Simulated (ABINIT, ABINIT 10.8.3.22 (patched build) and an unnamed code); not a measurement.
**NaHO (R3m): one GW calculation in two programs**

Aim: repeat a many-body step on NaHO (R3m) in a second program.

Main program and level: ABINIT 10.8.3.22 (patched build) and the unnamed code; LDA and many-body steps on it, plane waves.

## 1. The starting structure

The structure is trigonal, space group R3m (No. 160). The conventional cell has a = 3.811 Å, b = 3.811 Å, c = 7.622 Å, α = 90.00°, β = 90.00°, γ = 120.00°. Nearest to Na lie 3 H at 2.26 Å and 6 O at 2.44 to 2.65 Å. Nearest to H lie 1 O at 0.97 Å and 3 Na at 2.26 Å. O has 1 H at 0.97 Å and 6 Na at 2.44 to 2.65 Å nearest. Farther neighbours and most contacts between anions are not listed.

As a file:

```cif
data_structure
_symmetry_space_group_name_H-M 'P 1'
_symmetry_Int_Tables_number 1
_cell_length_a 3.3610
_cell_length_b 3.3610
_cell_length_c 3.3610
_cell_angle_alpha 69.082
_cell_angle_beta 69.082
_cell_angle_gamma 69.082
_cell_volume 31.96
loop_
_atom_site_label
_atom_site_type_symbol
_atom_site_fract_x
_atom_site_fract_y
_atom_site_fract_z
_atom_site_occupancy
Na1 Na 0.01403 0.01403 0.01403 1
H2 H 0.61331 0.61331 0.61331 1
O3 O 0.48587 0.48587 0.48587 1
```

The cell and positions are those that the Materials Project relaxed with its own functionals (PBE, PBE+U or r2SCAN), kept fixed.

## 2. Empty states on the mesh, 4×4×4 mesh, 63 bands

This step: ABINIT 10.8.3.22 (patched build); DFT, LDA, plane waves, norm-conserving pseudopotentials.

The sums over transitions need many empty states on a uniform mesh; this step solves for them.

File run.abi:

```
acell 3*1.0 Angstrom
rprim 
  1.905653384186 1.100229494321 2.540512334809
  -1.905653384186 1.100229494321 2.540512334809
  -0.000000000000 -2.200458988704 2.540512334782
ntypat 3
znucl 11 1 8
natom 3
typat 1 2 3
xred 
  0.014030000000 0.014030000000 0.014030000000
  0.613306000000 0.613306000000 0.613306000000
  0.485869000000 0.485869000000 0.485869000000
pp_dirpath "pseudos"
pseudos "Na.upf, H.upf, O.upf"
ecut 38
ngkpt 4 4 4
nshiftk 1
shiftk 0 0 0
kptopt 1
chksymbreak 0
iscf -2
irdden 1
istwfk *1
nband 63
nbdbuf 4
tolwfr 1e-09
nstep 60
prtvol 0
indata_prefix "in"
outdata_prefix "out"
tmpdata_prefix "tmp"
```

Run with:

```
abinit run.abi > log
```

Numbers of over 12 decimals in the logs are rounded to 6 here.

Log:

```text
.Version 10.8.3.22 of ABINIT. v10.8.2 released Aug 2026.

 Symmetries : space group R3 m (#160); Bravais hR (rhombohedral)
[... echo of the input left out ...]
== DATASET  1 ==================================================================
-   mpi_nproc: 1, omp_nthreads: -1 (-1 if OMP is not activated)

--- !DatasetInfo
iteration_state: {dtset: 1, }
dimensions: {natom: 3, nkpt: 13, mband: 63, nsppol: 1, nspinor: 1, nspden: 1, mpw: 2428, }
cutoff_energies: {ecut:  38.0, pawecutdg:  -1.0, }
[...]
2.02891    2.06750    2.12065    2.12491    2.12491    2.15888    2.15888    2.17199
   2.17199    2.20666    2.22491    2.28781    2.31586    2.37171    2.37171    2.54843
   2.61626    2.61626    2.67791    2.67791    2.71611    2.71611    2.78936
 prteigrs : prtvol=0 or 1, do not print more k-points.

== END DATASET(S) ==============================================================
================================================================================

 -outvars: echo values of variables after computation  --------
            nband          63
             nkpt          13
          spgroup         160
 [... the other variables as echoed above ...]

 Calculation completed.
```

Run time: 60 s. Hardware: 1 MPI rank of Arm Neoverse N1, shared host; peak memory 0.09 GiB.

Numbers from this step:

```
gap                                                           : 3.075 eV
k of the valence top                                          : 0, 0, 0
k of the conduction bottom                                    : 0, 0, 0
least direct gap                                              : 3.075 eV
k points computed                                             : 13
lowest point of the top converged band, above the valence top : 72.7023 eV
```

On this mesh the gap is 3.075 eV.

The density comes from a self-consistent run that is not shown.

## 3. Screening, 4×4×4 mesh, 29 bands, screening to 114.3 eV

The RPA dielectric matrix is built and inverted for each q.

This step: RPA screening on LDA, plane waves, norm-conserving pseudopotentials.

Changes to run.abi since step 2:

```diff
@@ -21,10 +21,11 @@
 chksymbreak 0
-iscf -2
-irdden 1
 istwfk *1
-nband 63
-nbdbuf 4
-tolwfr 1e-09
-nstep 60
-prtvol 0
+occopt 1
+irdwfk 1
+optdriver 3
+nband 29
+ecuteps 4.2
+inclvkb 2
+awtr 1
+symchi 1
 indata_prefix "in"
```

Run with:

```
abinit run.abi > log
```

Log:

```text
.Version 10.8.3.22 of ABINIT. v10.8.2 released Aug 2026.

 Symmetries : space group R3 m (#160); Bravais hR (rhombohedral)
[... echo of the input left out ...]
== DATASET  1 ==================================================================
-   mpi_nproc: 1, omp_nthreads: -1 (-1 if OMP is not activated)

--- !DatasetInfo
iteration_state: {dtset: 1, }
dimensions: {natom: 3, nkpt: 13, mband: 29, nsppol: 1, nspinor: 1, nspden: 1, mpw: 2428, }
cutoff_energies: {ecut:  38.0, pawecutdg:  -1.0, }
electrons: {nelect:   1.60000000E+01, charge:   0.00000000E+00, occopt:   1.00000000E+00, tsmear:   1.00000000E-02, }

 SCREENING: Calculation of the susceptibility and dielectric matrices

 Based on a program developped by R.W. Godby, V. Olevano, G. Onida, and L. Reining.
 Incorporated in ABINIT by V. Olevano, G.-M. Rignanese, and M. Torrent.
.Using double precision arithmetic ; gwpc =  8

[... cell and pseudopotentials left out ...]
--------------------------------------------------------------------------------

 ==== K-mesh for the wavefunctions ====
 Number of points in the irreducible wedge :    13
[... list of points left out ...]
 Together with  6 symmetry operations and time-reversal symmetry
 yields    64 points in the full Brillouin Zone.

 ==== Q-mesh for the screening function ====
 Number of points in the irreducible wedge :    13
[... list of points left out ...]
 Together with  6 symmetry operations and time-reversal symmetry
 yields    64 points in the full Brillouin Zone.

 setmesh: FFT mesh size selected  =    24x   24x   24
          total number of points  =        13824

 vcoul_init : cutoff-mode = AUXILIARY_FUNCTION
 q-points for optical limit:   1
     1)      0.000010    0.000020    0.000030

- screening: taking advantage of time-reversal symmetry
- Maximum band index for partially occupied states nbvw = 8
- Remaining bands to be divided among processors   nbcw = 21
- Number of bands treated by each node ~21

 Number of electrons calculated from density =   16.0000; Expected =   16.0000
 average of density, n =  0.074186
 r_s =    1.4764
 omega_plasma =   26.2735 [eV]

 calculating chi0 at frequencies [eV] :
  1    0.000000E+00    0.000000E+00
  2    0.000000E+00    2.627347E+01

--------------------------------------------------------------------------------
  q-point number  1        q = ( 0.000000, 0.000000, 0.000000) [r.l.u.]
--------------------------------------------------------------------------------
[... chi0 elements left out ...]
 For q-point:  0.000010 0.000020 0.000030
  dielectric constant =   2.3647
  dielectric constant without local fields =   2.5774

  Average fulfillment of the sum rule on Im[epsilon] for q-point    1 :     26.22  [%]
[... wings left out ...]
  q-point number  2        q = ( 0.250000, 0.000000, 0.000000) [r.l.u.]
--------------------------------------------------------------------------------
[... chi0 elements left out ...]
  Average fulfillment of the sum rule on Im[epsilon] for q-point    2 :     42.87  [%]

 [... 11 further q-points ...]
```

Elapsed: 32 s, on 1 MPI rank; peak memory 0.16 GiB.

Numbers from this step:

| Item | Value |
| --- | --- |
| ε∞ with local fields, on this mesh, along the program's q direction | 2.365 |
| the same without local fields | 2.577 |
| plasma frequency | 26.27 eV |
| plane waves in the screening matrix | 89 |

Local fields lower ε∞ by 8 %. On a Γ-centred mesh this coarse the value itself is usually too large, while a short band sum pulls it down.

## 4. ABINIT, norm-conserving, Godby-Needs plasmon pole

The self-energy is evaluated for the states that the input lists, and the levels follow from it, in one-shot runs by the linearised quasiparticle equation.

This step: G0W0 on LDA, plane waves, norm-conserving pseudopotentials.

Changes to run.abi since step 3:

```diff
@@ -24,8 +24,15 @@
 irdwfk 1
-optdriver 3
+optdriver 4
 nband 29
+gwcalctyp 0
+ecutsigx 38
+symsigma 1
+nkptgw 1
+kptgw 
+  0.0000000000 0.0000000000 0.0000000000
+bdgw 
+  7 11
 ecuteps 4.2
-inclvkb 2
-awtr 1
-symchi 1
+irdscr 1
+ppmodel 1
 indata_prefix "in"
```

Run with:

```
abinit run.abi > log
```

Log:

```text
.Version 10.8.3.22 of ABINIT. v10.8.2 released Aug 2026.

 Symmetries : space group R3 m (#160); Bravais hR (rhombohedral)
[... echo of the input left out ...]
== DATASET  1 ==================================================================
-   mpi_nproc: 1, omp_nthreads: -1 (-1 if OMP is not activated)

--- !DatasetInfo
iteration_state: {dtset: 1, }
dimensions: {natom: 3, nkpt: 13, mband: 29, nsppol: 1, nspinor: 1, nspden: 1, mpw: 2428, }
cutoff_energies: {ecut:  38.0, pawecutdg:  -1.0, }
electrons: {nelect:   1.60000000E+01, charge:   0.00000000E+00, occopt:   1.00000000E+00, tsmear:   1.00000000E-02, }

 SIGMA: Calculation of the GW corrections

 Based on a program developped by R.W. Godby, V. Olevano, G. Onida, and L. Reining.
 Incorporated in ABINIT by V. Olevano, G.-M. Rignanese, and M. Torrent.
.Using double precision arithmetic ; gwpc =  8

[... cell and pseudopotentials left out ...]
--------------------------------------------------------------------------------

 ==== K-mesh for the wavefunctions ====
 Number of points in the irreducible wedge :    13
[... list of points left out ...]
 Together with  6 symmetry operations and time-reversal symmetry
 yields    64 points in the full Brillouin Zone.

 ==== Q-mesh for screening function ====
 Number of points in the irreducible wedge :    13
[... list of points left out ...]
 Together with  6 symmetry operations and time-reversal symmetry
 yields    64 points in the full Brillouin Zone.

 vcoul_init : cutoff-mode = AUXILIARY_FUNCTION
 q-points for optical limit:   1
     1)      0.000010    0.000020    0.000030
 setmesh: FFT mesh size selected  =    36x   36x   36
          total number of points  =        46656

 Number of electrons calculated from density =   16.0000; Expected =   16.0000
 average of density, n =  0.074186
 r_s =    1.4764
 omega_plasma =   26.2735 [eV]

 === KS Band Gaps ===
  >>>> For spin  1
   Minimum direct gap =   3.0749 [eV], located at k-point      :   0.0000  0.0000  0.0000
   Fundamental gap    =   3.0749 [eV], Top of valence bands at :   0.0000  0.0000  0.0000
                                       Bottom of conduction at :   0.0000  0.0000  0.0000
 SIGMA fundamental parameters:
 PLASMON POLE MODEL  1
 number of plane-waves for SigmaX                 2413
 number of plane-waves for SigmaC and W             89
 number of plane-waves for wavefunctions          2413
 number of bands                                    29
 number of independent spin polarizations            1
 number of spinorial components                      1
 number of k-points in IBZ                          13
 number of q-points in IBZ                          13
 number of symmetry operations                       6
 number of k-points in BZ                           64
 number of q-points in BZ                           64
 number of frequencies for dSigma/dE                 9
 frequency step for dSigma/dE [eV]                0.25
 number of omega for Sigma on real axis              0
 max omega for Sigma on real axis  [eV]           0.00
 zcut for avoiding poles [eV]                     0.10

 EPSILON^-1 parameters (SCR file):
 dimension of the eps^-1 matrix on file             89
 dimension of the eps^-1 matrix used                89
 number of plane-waves for wavefunctions          2413
 number of bands                                    29
 number of q-points in IBZ                          13
 number of frequencies                               2
 number of real frequencies                          1
 number of imag frequencies                          1

 matrix elements of self-energy operator (all in [eV])

 Perturbative Calculation

--- !SelfEnergy_ee
iteration_state: {dtset: 1, }
kpoint     : [   0.000,    0.000,    0.000, ]
spin       : 1
KS_gap     :    3.075
QP_gap     :    5.980
Delta_QP_KS:    2.905
data: !SigmaeeData |
     Band     E0 <VxcDFT>   SigX SigC(E0)      Z dSigC/dE  Sig(E)    E-E0       E
        7  -0.702 -18.927 -24.865   4.399   0.788  -0.270 -20.139  -1.213  -1.915
        8  -0.702 -18.927 -24.865   4.399   0.788  -0.270 -20.139  -1.213  -1.915
        9   2.373 -10.279  -5.721  -2.600   0.864  -0.157  -8.587   1.692   4.065
       10  12.151  -7.750  -2.331  -3.157   0.865  -0.156  -5.792   1.958  14.109
       11  12.151  -7.750  -2.331  -3.157   0.865  -0.156  -5.792   1.958  14.109

== END DATASET(S) ==============================================================
================================================================================

 -outvars: echo values of variables after computation  --------
           etotal      0.0000000000E+00
            nband          29
             nkpt          13
          spgroup         160
 [... the other variables as echoed above ...]

 Calculation completed.
```

Elapsed: 5.2 s, on 1 MPI rank; peak memory 0.16 GiB.

This step gave:

- G0W0 gap on the points computed: 5.98 eV
- starting gap on the mesh: 3.075 eV
- k of the valence top: 0, 0, 0
- k of the conduction bottom: 0, 0, 0
- Z at the valence top: 0.788
- Z at the conduction bottom: 0.864
- least direct G0W0 gap on the computed points: 5.98 eV

The gap on the mesh goes from 3.07 eV to 5.98 eV, a correction of +2.91 eV.

## 5. Screening, 4×4×4 mesh, 29 bands, screening to 114.3 eV

This step: RPA screening on LDA, plane waves, norm-conserving pseudopotentials.

Changes to run.abi since step 4:

```diff
@@ -24,15 +24,14 @@
 irdwfk 1
-optdriver 4
+optdriver 3
 nband 29
-gwcalctyp 0
-ecutsigx 38
-symsigma 1
-nkptgw 1
-kptgw 
-  0.0000000000 0.0000000000 0.0000000000
-bdgw 
-  7 11
 ecuteps 4.2
-irdscr 1
-ppmodel 1
+inclvkb 2
+awtr 1
+symchi 1
+gwcalctyp 2
+nfreqre 16
+freqremax 40 eV
+nfreqim 8
+spmeth 1
+nomegasf 120
 indata_prefix "in"
```

Run with:

```
abinit run.abi > log
```

Log:

```text
.Version 10.8.3.22 of ABINIT. v10.8.2 released Aug 2026.

 Symmetries : space group R3 m (#160); Bravais hR (rhombohedral)
[... echo of the input left out ...]
== DATASET  1 ==================================================================
-   mpi_nproc: 1, omp_nthreads: -1 (-1 if OMP is not activated)

--- !DatasetInfo
iteration_state: {dtset: 1, }
dimensions: {natom: 3, nkpt: 13, mband: 29, nsppol: 1, nspinor: 1, nspden: 1, mpw: 2428, }
cutoff_energies: {ecut:  38.0, pawecutdg:  -1.0, }
electrons: {nelect:   1.60000000E+01, charge:   0.00000000E+00, occopt:   1.00000000E+00, tsmear:   1.00000000E-02, }

 SCREENING: Calculation of the susceptibility and dielectric matrices

 Based on a program developped by R.W. Godby, V. Olevano, G. Onida, and L. Reining.
 Incorporated in ABINIT by V. Olevano, G.-M. Rignanese, and M. Torrent.
.Using double precision arithmetic ; gwpc =  8

[... cell and pseudopotentials left out ...]
--------------------------------------------------------------------------------

 ==== K-mesh for the wavefunctions ====
 Number of points in the irreducible wedge :    13
[... list of points left out ...]
 Together with  6 symmetry operations and time-reversal symmetry
 yields    64 points in the full Brillouin Zone.

 ==== Q-mesh for the screening function ====
 Number of points in the irreducible wedge :    13
[... list of points left out ...]
 Together with  6 symmetry operations and time-reversal symmetry
 yields    64 points in the full Brillouin Zone.

 setmesh: FFT mesh size selected  =    24x   24x   24
          total number of points  =        13824

 vcoul_init : cutoff-mode = AUXILIARY_FUNCTION
 q-points for optical limit:   1
     1)      0.000010    0.000020    0.000030

- screening: taking advantage of time-reversal symmetry
- Maximum band index for partially occupied states nbvw = 8
- Remaining bands to be divided among processors   nbcw = 21
- Number of bands treated by each node ~21

 Number of electrons calculated from density =   16.0000; Expected =   16.0000
 average of density, n =  0.074186
 r_s =    1.4764
 omega_plasma =   26.2735 [eV]

 calculating chi0 at frequencies [eV] :
  1    0.000000E+00    0.000000E+00
  2    2.666667E+00    0.000000E+00
  3    5.333333E+00    0.000000E+00
[...]
23    0.000000E+00    6.691395E+01
 24    0.000000E+00    9.421557E+01

--------------------------------------------------------------------------------
  q-point number  1        q = ( 0.000000, 0.000000, 0.000000) [r.l.u.]
--------------------------------------------------------------------------------
[... chi0 elements left out ...]
  [... further frequencies ...]

 No. of calculated frequencies >  15, stop printing
 For q-point:  0.000010 0.000020 0.000030
  dielectric constant =   2.3684
  dielectric constant without local fields =   2.5816

  Average fulfillment of the sum rule on Im[epsilon] for q-point    1 :     26.22  [%]
[... wings left out ...]
  q-point number  2        q = ( 0.250000, 0.000000, 0.000000) [r.l.u.]
--------------------------------------------------------------------------------
[... chi0 elements left out ...]
  [... further frequencies ...]

 No. of calculated frequencies >  15, stop printing
  Average fulfillment of the sum rule on Im[epsilon] for q-point    2 :     42.87  [%]

 [... 11 further q-points ...]
```

Run time: 36 s. Hardware: 1 MPI rank; peak memory 0.17 GiB.

This step gave:

* ε∞ with local fields, on this mesh, along the program's q direction: 2.368
* the same without local fields: 2.582
* plasma frequency: 26.27 eV
* plane waves in the screening matrix: 89

(Part 1 of 2 ends here.)

[Paths, hosts, dates, memory and timing lines, banners, echoed tables and standing remarks are left out of the program output.]

[Logs are printed without paths, hosts, clocks, repeated set-up lines and the standing remarks that a program may print on its own settings, such as how far it seeks lower states.]

[Runs of the session that timed out or met a known fault of the program may be left out.]

[Hosts, paths, dates, database ids (printed as entryN), source tags and the programs' standing remarks are cut or masked in the printed files.]

[G0W0 gaps are taken among the corrected bands and points alone; a level outside them can change the order at an edge.]

[Where the unnamed code stands beside ABINIT at settings called matched, ABINIT's density can come from a denser mesh and the files from another edition; pairs whose starting gaps differed by over 0.03 eV were left out, so agreement reads better than it is.]
